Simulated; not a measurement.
# Quasiparticle gap of PbI2 (P-3m1), part 2 of 2

Wanted: the gap of PbI2 (P-3m1) with a many-body correction, and the time that it takes.

PBE, then G0W0 on it, plane waves, PAW. Known limits of the many-body steps: finite bands, screening cutoff and k mesh; no spin-orbit coupling in G0W0.

So far. Step 2 (Bands along the symmetry lines): Over mesh and path the gap is 2.216 eV, direct, at k = (0.000, 0.000, 0.500). Step 3 (The quasiparticle correction): Over 12 of 14 irreducible mesh points the G0W0 gap is 3.220 eV, direct, at k = (0.000, 0.000, -0.500). The PBE gap of this run on the mesh is 2.215 eV. The two states that bound the G0W0 gap lie that far apart at the start, so the correction of the gap is 3.220 − 2.215 = +1.005 eV.

In doubt: masses and optical values from hybrid runs of this build are listed as unsure (in some of the runs), which bears on the screening that GW takes from such a start.

## Step 4: Spin-orbit coupling

This run has two-component orbitals with spin-orbit coupling.

This step: DFT, PBE with spin-orbit coupling, plane waves, PAW.

The input, input.yaml:

```yaml
crystal:
  lattice:
    - [4.555, 0.0, 0.0]
    - [-2.2775, 3.9447457142, 0.0]
    - [0.0, 0.0, 6.977]
  atoms:
    - { symbol: Pb, position: [0.0, 0.0, 0.0] }
    - { symbol: I, position: [0.3333333333, 0.6666666667, 0.265] }
    - { symbol: I, position: [0.6666666667, 0.3333333333, 0.735] }
kpoints:
  mp_grid: { grid: [6, 6, 4] }
  band_path:
    path:
      - [0.0, 0.0, 0.0]
      - [0.5, 0.0, 0.0]
      - [0.33333333, 0.33333333, 0.0]
      - [0.0, 0.0, 0.5]
      - [0.5, 0.0, 0.5]
      - [0.33333333, 0.33333333, 0.5]
    npoints: 1
hamiltonian:
  xc: pbe
scf:
  occupations: { method: fixed }
  n_extra_bands: 10
magnetization:
  noncollinear: true
  spin_orbit: true
output:
  eigenvalues: true
  write_density: true
  write_potential: true
  elf: true
  volumetric_format: npy
```

On the command line:

```sh
> dft run input.yaml --threads 3 --pin off --max-ram 92160MiB --backend cuda --events-out ev --progress --plain --runs-dir out --devices 1 --max-vram 13GiB  # rebuilt from the run's record
```

Numbers of over 12 decimals in the logs are rounded to 6 here.

Log:

```text
[...]
GPUs: using 1 of 1 available (devices: 1).
[...]
non-collinear run that drives no moment, with spin-orbit: no starting moment large enough to seed its density (crystal.atoms[].spin), no starting occupations that ask for one, no magnetisation constraint and no magnetic field, so the semilocal B_xc is pinned to zero
[...]
GPU FFT provider: cuFFT
GPU libraries: cuBLAS 13.8.2, cuFFT 12.4.0, cuSOLVER 12.3.4
Crystal: 3 atoms, lattice volume = 125.365 Å³
Basis set: ecut = 420 eV, 2453 PW (Γ)
Bands: 58, of which v1, the nominal top of the filled ones, is band 48 counted from 1 (47 counted from 0)
Symmetry: 12 space group operations + 12 with time reversal
[...]
k-points: 24 of 144
Projection manifold: j_resolved (fully-relativistic pseudo-atomic orbitals)
[...]
GPU buffer pool allocated for 49152 grid points (all kernels)
[...]
SCF iter   1: F=—  HF=-26978.805063 eV  |F-HF|=—  |Δ(HF+E_count)|=         —  Δρ=1.27e-2  dr2=3.30e-1  dr2_m=0.00e0 (ungated)  ethr=3.10e-3  |M|=0.00e0 ∫|m|=0.00e0 μB  |m|>n=0.0e0 m-floor=0.0e0 τ_xc=0.0e0  β_m=0.30  ⟨swp⟩=6.0  Hψ=2723  notcnv=0  defer=130
[...]
spin=Noncollinear: Resta preconditioning applied to the charge; magnetization (m_x, m_y, m_z) channels mix plain (no charge-response kernel on spin).
SCF iter   2: F=—  HF=-26978.752624 eV  |F-HF|=—  |Δ(HF+E_count)|=   5.24e-2  Δρ=8.35e-3  dr2=1.07e-1  dr2_m=0.00e0 (ungated)  ethr=6.88e-4  |M|=0.00e0 ∫|m|=0.00e0 μB  |m|>n=0.0e0 m-floor=0.0e0 τ_xc=0.0e0  β_m=0.50  ⟨swp⟩=3.0  Hψ=910  notcnv=0  defer=144
[...]
SCF iter   8: F=-26978.756608 eV  HF=-26978.756608 eV  |F-HF|=6.37e-8  |Δ(HF+E_count)|=   1.64e-6  Δρ=7.24e-6  dr2=6.78e-8  dr2_m=0.00e0 (ungated)  ethr=2.08e-10  |M|=0.00e0 ∫|m|=0.00e0 μB  |m|>n=0.0e0 m-floor=0.0e0 τ_xc=0.0e0  ⟨swp⟩=17.9  Hψ=4171  notcnv=0
SCF 1 converged in 8 iterations: F = -26978.756608 eV  dr2 = 6.78e-8
[...]
SCF converged after 8 iterations
Magnetization: |M| = 0.0000 μB,  M = (+0.0000, +0.0000, +0.0000) μB
Absolute magnetization: 0.0000 μB (∫|m|)
  site 0: m = (+0.0000, +0.0000, +0.0000) μB, |m| = 0.0000 μB  (R = 1.33 Å)
  site 1: m = (+0.0000, +0.0000, +0.0000) μB, |m| = 0.0000 μB  (R = 1.33 Å)
  site 2: m = (+0.0000, +0.0000, +0.0000) μB, |m| = 0.0000 μB  (R = 1.33 Å)
Free energy (F): -26978.756608 eV
[...]
Internal energy: -26978.756608 eV  (E = F + TS)
E sigma→0 (E₀):  -26978.756608 eV
Fermi energy:    5.310734 eV
[...]
--- Band table (eV; the first three rows and the last of 24) ---
  k-point 0: bands = [... 44 lower, 4.5162, 4.5162, 4.7038, 4.7038, 6.9232, 6.9232, 8.3978, 8.3978, ... 6 higher]
  k-point 1: bands = [... 44 lower, 4.6388, 4.6388, 5.0728, 5.0728, 6.8357, 6.8357, 8.2894, 8.2894, ... 6 higher]
  k-point 2: bands = [... 44 lower, 4.7037, 4.7037, 5.3107, 5.3107, 6.7422, 6.7422, 8.1851, 8.1851, ... 6 higher]
  k-point 23: bands = [... 44 lower, 4.4210, 4.4210, 5.1603, 5.1603, 7.8845, 7.8845, 8.8325, 8.8325, ... 6 higher]
```

It took 6.4 s on 1 × NVIDIA H100 80GB HBM3 (shared by 6 runs) with 3 threads of AMD EPYC 7R13 (Zen 3), shared host; peak memory 1.1 GiB; 11 s of CPU time.

Numbers from this step:

```yaml
gap: 1.432 eV
valence_top_at: A
conduction_bottom_at: A
least_direct_gap: 1.432 eV
```

Over mesh and listed points the gap is 1.432 eV, direct, at k = (0.000, 0.000, 0.500). PBE+SOC against PBE: 1.432 − 2.216 = −0.784 eV, with the same mesh, set of files (read in its fully relativistic form for the spin-orbit run) and cutoff, and both edges at the same k points. The spin-orbit run sees mesh and listed points alone, so its gap is an upper bound: the coupling can move an edge off these points, and the change over the zone, its sign included where it is small, is not known.

## Step 5: The runs together

Each gap is the least one over the points named; times are wall times on shared hosts, not benchmarks. A G0W0 time includes the run's own self-consistent start. Runs with listed points see these and the mesh alone, so an edge that moves elsewhere is missed. Rows marked * are further runs, not shown as steps, whose inputs differ from the G0W0 step on the same start in the columns given; solver thresholds can differ too. Symmetry makes (0.000, 0.000, 0.500) and (0.000, 0.000, -0.500) one point.

```
    level   mesh       files, cutoff    bands summed, screening                            points  gap (eV)             valence top       conduction bottom  least direct gap (eV)   time
      PBE  6×6×4  soft_2 PAW, 420 eV                          -                     mesh and path     2.216   (0.000, 0.000, 0.500)   (0.000, 0.000, 0.500)                  2.216   11 s
  PBE+SOC  6×6×4  soft_2 PAW, 420 eV                          -            mesh and listed points     1.432   (0.000, 0.000, 0.500)   (0.000, 0.000, 0.500)                  1.432  6.4 s
G0W0@PBE*  6×6×2  soft_2 PAW, 420 eV                 156, 60 eV  12 of 14 irreducible mesh points     2.994  (0.000, 0.000, -0.500)  (0.000, 0.000, -0.500)                  2.994   14 s
G0W0@PBE*  6×6×2  soft_2 PAW, 420 eV                398, 120 eV  12 of 14 irreducible mesh points     3.137  (0.000, 0.000, -0.500)  (0.000, 0.000, -0.500)                  3.137   35 s
 G0W0@PBE  6×6×2  soft_2 PAW, 420 eV                829, 200 eV  12 of 14 irreducible mesh points     3.220  (0.000, 0.000, -0.500)  (0.000, 0.000, -0.500)                  3.220   95 s
G0W0@PBE*  6×6×2  soft_2 PAW, 420 eV  398, 120 eV, plasmon pole  12 of 14 irreducible mesh points     3.100  (0.000, 0.000, -0.500)  (0.000, 0.000, -0.500)                  3.100   38 s
```

## Step 6: What came out

- PBE gap over mesh and path: 2.216 eV, direct, at k = (0.000, 0.000, 0.500)
- G0W0@PBE gap over 12 of 14 irreducible mesh points: 3.220 eV, direct, at k = (0.000, 0.000, -0.500)
- PBE+SOC gap over mesh and listed points: 1.432 eV
- GW settings: 6×6×2 mesh, 805 empty bands, screening to 200 eV
- known limits: finite bands, screening cutoff and k mesh; no spin-orbit coupling in G0W0

In words: Over 12 of 14 irreducible mesh points the G0W0 gap is 3.220 eV, direct, at k = (0.000, 0.000, -0.500). The PBE gap of this run on the mesh is 2.215 eV. The two states that bound the G0W0 gap lie that far apart at the start, so the correction of the gap is 3.220 − 2.215 = +1.005 eV. The valence state moves by 4.212 − 5.163 = −0.951 eV and the conduction state by 7.431 − 7.379 = +0.052 eV, on the run's own scale; with 156 bands the edge states move by −0.373 and +0.405 eV, so the split between the edges depends on the bands and cutoff. Both edges that PBE shows over mesh and path lie at k points where levels were corrected. Levels at other points were not corrected, so a lower G0W0 gap elsewhere in the zone is not ruled out. From 156 bands and 60 eV to 829 bands and 200 eV the gap moves by 3.220 − 2.994 = +0.226 eV (rung by rung 2.994, 3.137, 3.220 eV); bands and screening cutoff rise together, so their parts are not told apart. A line in one over the bands through the two highest rungs gives 3.220 + (3.220 − 3.137) × 398 / (829 − 398) = 3.297 eV, and through the pair below 3.137 + (3.137 − 2.994) × 156 / (398 − 156) = 3.229 eV. The two differ by 0.068 eV, not under the 0.030 eV asked, so the law does not hold well over these rungs and the limit is not known. With the plasmon pole model in place of the contour deformation model and all else as in the G0W0@PBE row with 398 bands, the gap differs by 3.100 − 3.137 = −0.037 eV. G0W0 on other starts in this series, not shown as steps and not all at these settings: 3.462 eV on HSE06 (6×6×2, soft_2 PAW, 398 bands, 120 eV). PBE+SOC against PBE: 1.432 − 2.216 = −0.784 eV, with the same mesh, set of files (read in its fully relativistic form for the spin-orbit run) and cutoff, and both edges at the same k points. The spin-orbit run sees mesh and listed points alone, so its gap is an upper bound: the coupling can move an edge off these points, and the change over the zone, its sign included where it is small, is not known. What spin-orbit coupling does to the G0W0 levels was not computed, so no sum with the G0W0 gap is formed. The G0W0 runs are scalar-relativistic. No pair of G0W0 runs that differ in the mesh alone is shown (6×6×2 is a supercell whose nearest images lie 14 Å apart), so the error from the mesh is not known here. G0W0@PBE runs of this series with other atomic data on the same mesh, not shown as steps, give 3.122 eV (hard PAW, 580 eV, 402 bands, screening to 120 eV; the table's row with the same empty bands and screening cutoff has 3.137 eV); where bands and cutoffs differ too, the part of the files is not isolated.

[Paths, hosts, dates, memory and timing lines, banners, echoed tables and standing remarks are left out of the program output.]

[Logs are printed without paths, hosts, clocks, repeated set-up lines and the standing remarks that a program may print on its own settings, such as how far it seeks lower states.]

[Runs of the session that timed out or met a known fault of the program may be left out.]

[Cells called generated may have been cut or substituted from an entry of the Crystallography Open Database or the Materials Project.]

[Hosts, paths, dates, database ids (printed as entryN), source tags and the programs' standing remarks are cut or masked in the printed files.]

[Where an RPA ε∞ is given, it is that of the G0W0 mesh and is not shown converged in it. Names of k-points follow the symmetry that the program found, which can be lower than the space group named. Band edges on a path are those of the sampled points; other points can move an edge, and change direct to indirect where valleys lie close.]

[Hybrid gaps are those of their k-mesh and are not shown converged in it.]
